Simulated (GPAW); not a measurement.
# Fall of the electronic dielectric constant of LiTaO₃ under a 1 eV scissors shift, from one effective oscillator

## What is wanted

The electronic dielectric constant of ferroelectric LiTaO₃ (R3c) sets its refractive index well below the absorption edge, which matters for modulators and frequency converters. Semilocal density functionals such as PBE place the empty bands too low. The usual first repair is a scissors correction, which raises all empty bands by the same energy Δ. This memo estimates how far the constant for a field along z then falls, using only two points of the unshifted dispersion curve.

## Model

The starting point is the first-order response of independent electrons in filled bands, in Gaussian units and with both spins counted. For photon energy E below the edge,

ε(E) − 1 = (16πe²/N_k V) Σ_kvc |z_cv|² E_cv/(E_cv² − E²)

Here z_cv = ⟨c|z|v⟩, E_cv = E_c − E_v, V is the cell volume and N_k the number of k-points. At E = 0 this becomes

ε(0) − 1 = (16πe²/N_k V) Σ_kvc |z_cv|²/E_cv

The right side is dimensionless, since e² divided by a length is an energy.

**The shift.** The scissors operator Δ Σ_c |c⟩⟨c| has the old orbitals as eigenstates, so z_cv is unchanged and only the denominators change:

ε_Δ(0) − 1 = (16πe²/N_k V) Σ_kvc |z_cv|²/(E_cv + Δ)

The absorption shows the same thing. Splitting the fraction as

E_cv/(E_cv² − E²) = ½[1/(E_cv − E) + 1/(E_cv + E)]

and taking the imaginary part gives, for E > 0,

ε₂(E) = (8π²e²/N_k V) Σ_kvc |z_cv|² δ(E − E_cv)

The spectrum therefore moves up by Δ with its height kept, and each transition's share of ε(0) − 1 is multiplied by E_cv/(E_cv + Δ).

The momentum form needs care. Without the shift, p_cv = i m ω_cv z_cv, with ω_cv = E_cv/ħ. The scissors operator does not commute with z, so the velocity is no longer p/m, and its matrix elements grow by (E_cv + Δ)/E_cv. Keeping p/m as the velocity while shifting the energies would wrongly give the cube of the factor above.

**One oscillator.** The approximation is to put all the strength at a single energy E₀:

ε(E) − 1 = (ε(0) − 1) E₀²/(E₀² − E²)

With q = (ε(0) − 1)/(ε(E_b) − 1), this gives q = 1 − E_b²/E₀², and hence

E₀ = E_b/√(1 − q)

The susceptibility ε(0) − 1 is then scaled by

f = E₀/(E₀ + Δ)

## Data

The cell is a measured one; the starting structure for the runs came from the Crystallography Open Database.

| quantity | symbol | value | unit | origin |
| --- | --- | --- | --- | --- |
| origin of the cell | cell | measured (diffraction) | – | structure |
| k-point mesh of the calculation | k | 6×6×6 | – | setting of the run |
| Lorentzian broadening of the spectrum | η | 0.1 | eV | setting of the run |
| least direct gap on the mesh | E_g^dir | 3.875 | eV | computed [1] |
| scissors shift | Δ | 1 | eV | chosen condition |
| static ε₁, unshifted, without local fields | ε(0) | 4.6166 | – | computed [2] |
| photon energy below the edge | E_b | 1.936 | eV | chosen condition |
| ε₁ there, unshifted | ε(E_b) | 4.9659 | – | computed [2] |
| static ε₁, unshifted, with local fields (RPA) | ε_LF(0) | 4.431 | – | computed [2] |

[1] Computed: GPAW 26.7.0, DFT, PBE, plane-wave PAW (GPAW data sets), scalar-relativistic, bands on a dense mesh at fixed density.

[2] Computed: GPAW 26.7.0, DFT, PBE, plane-wave PAW (GPAW data sets), scalar-relativistic, linear-response TDDFT, optical limit.

## Working

The ratio of the susceptibilities is

q = (4.6166 − 1)/(4.9659 − 1) = 0.91192

The oscillator energy follows:

E₀ = 1.936 eV/√(1 − 0.91192) = 6.52 eV

It lies well above the least direct gap, as it should for an average over the whole spectrum. The scaling factor is

f = 6.52 eV/(6.52 eV + 1.000 eV) = 0.8670

Without local fields, the shifted constant is

ε_Δ(0) = 1 + (4.6166 − 1) × 0.8670 = 4.136

With local fields, and the same factor assumed to hold,

ε_Δ,LF(0) = 1 + (4.431 − 1) × 0.8670 = 3.975

The refractive index is n = √ε, so its relative fall is

−δn/n = 100 % × (1 − √(3.975/4.431)) = 5.3 %

A floor for the value without local fields comes from placing all the strength at the least direct gap, where the shift acts most strongly:

ε_min = 1 + (4.6166 − 1) × 3.875/(3.875 + 1.000) = 3.875

That this repeats the digits of the gap in eV is an accident.

## Comparison and answer

The references are linear-response calculations on the same PBE orbitals with the empty bands shifted. They test the reduction to one oscillator and, with local fields, the use of the same factor; they do not test the choice of Δ.

| quantity | by hand | reference | unit | hand value less reference |
| --- | --- | --- | --- | --- |
| without local fields, against the sum over states with shifted bands | 4.136 | 4.186 (a) | – | −0.050 (−1.2 %) |
| with local fields, against the RPA calculation with shifted bands | 3.975 | 4.037 (a) | – | −0.062 (−1.5 %) |

(a) Full calculation, as in [2].

The small percentages refer to the whole constant. The question concerns its fall, where the miss is larger:

- Without local fields, the estimated fall is 0.481 and the full calculation gives about 0.43. The excess of 0.050 is about 12 % of the computed fall.
- With local fields, the estimated fall is 0.456 against about 0.39. The excess of 0.062 is about 16 % of the computed fall.

For a 1 eV shift, the value to use is therefore the computed fall of about 0.39 with local fields, or roughly 4.5 % in the index. The one-oscillator estimate is good enough for a first sizing.

**Why the fall is overestimated.** The direction can be shown. Let ⟨…⟩ be the average over transitions, weighted by their shares of ε(0) − 1. For small E_b the dispersion fixes

1/E₀² = ⟨1/E_cv²⟩

whereas the exact scaling factor is, to first order in Δ,

⟨E_cv/(E_cv + Δ)⟩ ≈ 1 − Δ⟨1/E_cv⟩

The mean of a square is never less than the square of the mean, so E₀ lies below the energy 1/⟨1/E_cv⟩ that the shift requires. Dispersion gives extra weight to transitions near the edge. An oscillator energy roughly 0.9 eV higher would reproduce the reference without local fields.

**The further miss with local fields.** This amounts to 0.012, the difference between the two misses in the table. The estimate lowers the constant by 0.161 for local fields, the full calculation by only about 0.15. A simple argument accounts for the sign. For one short-wavelength mode, the local-field reduction has the form w²/(1 + b), where w is the coupling of the uniform field to that mode and b ≥ 0 is the mode's own response. If w and b both scale by f, the reduction becomes f²w²/(1 + fb). It shrinks by a factor between f² and f, and so faster than the single factor f assumed above.

## What limits the accuracy

For use on the real crystal, the limiting input is Δ, which was chosen and not obtained from a self-energy calculation. The estimated fall is

ε_LF(0) − ε_Δ,LF(0) = (ε_LF(0) − 1) Δ/(E₀ + Δ)

Near Δ = 1 eV, a 10 % change in Δ changes the fall by about 9 % in the same direction; a 10 % change in E₀ changes it by about 9 % in the opposite direction. If the right shift were 2 eV instead of 1 eV, the estimated fall would be about 0.8; an error of that size in Δ would far outweigh the error of the single oscillator.

The shift also supplies only part of the physics. Electron–hole attraction, absent here, would raise the constant again, so the shifted value should not be taken as a prediction of the measured one. A better number needs quasiparticle energies for this crystal, followed by a response calculation that includes the attraction. An independent check would be the measured index for the same polarisation, followed through the transparent range and extrapolated to zero photon energy from above the lattice resonances, with their contribution removed.

Wall times in the study that this comes from, which may hold more runs than are used here (GPAW, LiTaO3, 10 atoms, cutoff 450 eV), on shared hosts:

| run | level | k-mesh | local-field cutoff | hardware | runs | wall time |
| --- | --- | --- | --- | --- | --- | --- |
| SCF | PBE | 5×5×5 | – | 1 thread of Arm Neoverse V2 | 1 | 59 s |
| SCF | LDA | 5×5×5 | – | 1 thread of Arm Neoverse V1 | 1 | 59 s |
| states at fixed density | PBE | 6×6×6 | – | 1 thread of Arm Neoverse V2 | 1 | 4.4 min |
| dielectric function | PBE | 6×6×6 | 60 eV | 1 thread of Arm Neoverse V2 | 2 | 48 to 49 s each |

Each time is that of one step. Some steps read the files of earlier runs, which need not all be listed here.
